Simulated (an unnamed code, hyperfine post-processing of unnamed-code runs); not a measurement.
# Reading the 7Li spectrum of LiNiPO4

Calculated values: DFT, PBEsol+U, plane-wave PAW, default files (PAW set soft_2), collinear spin, scalar-relativistic (unnamed code), contact and point-dipole shifts scaled to 298 K with Θ = 0 K (a pure Curie law); spin-only moments, above the ordering temperature.

```
Ni P O Li
1.0
     8.90052    0.00000    0.00000
     0.00000    5.00561    0.00000
    -2.64885    0.00000    7.86231
Ni P O Li
4 4 16 4
Cartesian
  5.4216 0.7815 4.1554
  6.7460 4.2241 0.2242
  1.9439 1.5804 1.2467
  0.6194 3.4252 5.1778
  5.2447 1.6053 1.1157
  3.9203 3.4003 5.0469
  0.4896 4.0491 2.0774
  -0.8349 0.9565 6.0086
  8.4818 3.6285 0.8938
  7.1574 1.3771 4.8250
  5.2319 3.1389 0.8913
  3.9074 1.8668 4.8224
  3.8093 1.1022 1.4149
  2.4848 3.9034 5.3460
  6.1283 1.1924 2.3304
  4.8038 3.8132 6.2616
  1.9173 3.4997 1.7619
  0.5929 1.5059 5.6931
  0.5391 0.5844 2.2430
  -0.7854 4.4212 6.1741
  4.4714 4.1115 3.7834
  3.1470 0.8941 7.7146
  -0.0843 3.3996 3.3583
  -1.4087 1.6061 7.2895
  3.7993 4.1263 1.9481
  2.4749 0.8793 5.8793
  -0.9616 1.6775 3.0211
  -2.2860 3.3281 6.9523
```

7Li MAS at 4.7 T (77.8 MHz), 30 kHz, 298 K; contact and dipolar shift alone, no orbital or quadrupolar part; lines under 1.5 % of the strongest are left out. NMR lines, with heights relative to the strongest:

| position (ppm) | intensity |
| --- | --- |
| -313.1 | 6.5 |
| -308.5 | 2.8 |
| 72.6 | 92 |
| 77.3 | 100 |
| 458.3 | 6.1 |
| 463.0 | 2.8 |

**Question.** Which lines are isotropic ones rather than spinning sidebands, and which Li atoms give them?

Sidebands are spaced by 386 ppm (the spinning rate over the resonance of 77.8 MHz). An isotropic line need not be the tallest: it is the area-weighted centre of its own family of sidebands, and the one that stays put when the rate is changed. Isotropic shifts: 77 ppm for atom 25 and the 1 atom equivalent to it (4 Ni through links of 105 to 110° (3) and 117° (1)), reduced anisotropy -217 ppm; 73 ppm for atom 27 and the 1 atom equivalent to it (3 Ni through links of 93 to 95° (2) and 109 to 117° (2)), reduced anisotropy 344 ppm. The families' total areas stand as 1:1; where areas are equal the match rests on the calculation.

The run (unnamed code, SCF and fields at the nuclei, PBEsol+U, spin-polarised, LiNiPO4, 28 atoms, k-mesh 3×4×3, cutoff 420 eV) took 2.1 min on 4 threads of Arm Neoverse V2, shared host.

[Logs are printed without paths, hosts, clocks, repeated set-up lines and the standing remarks that a program may print on its own settings, such as how far it seeks lower states.]

[Hosts, paths, dates, database ids (printed as entryN), source tags and the programs' standing remarks are cut or masked in the printed files.]
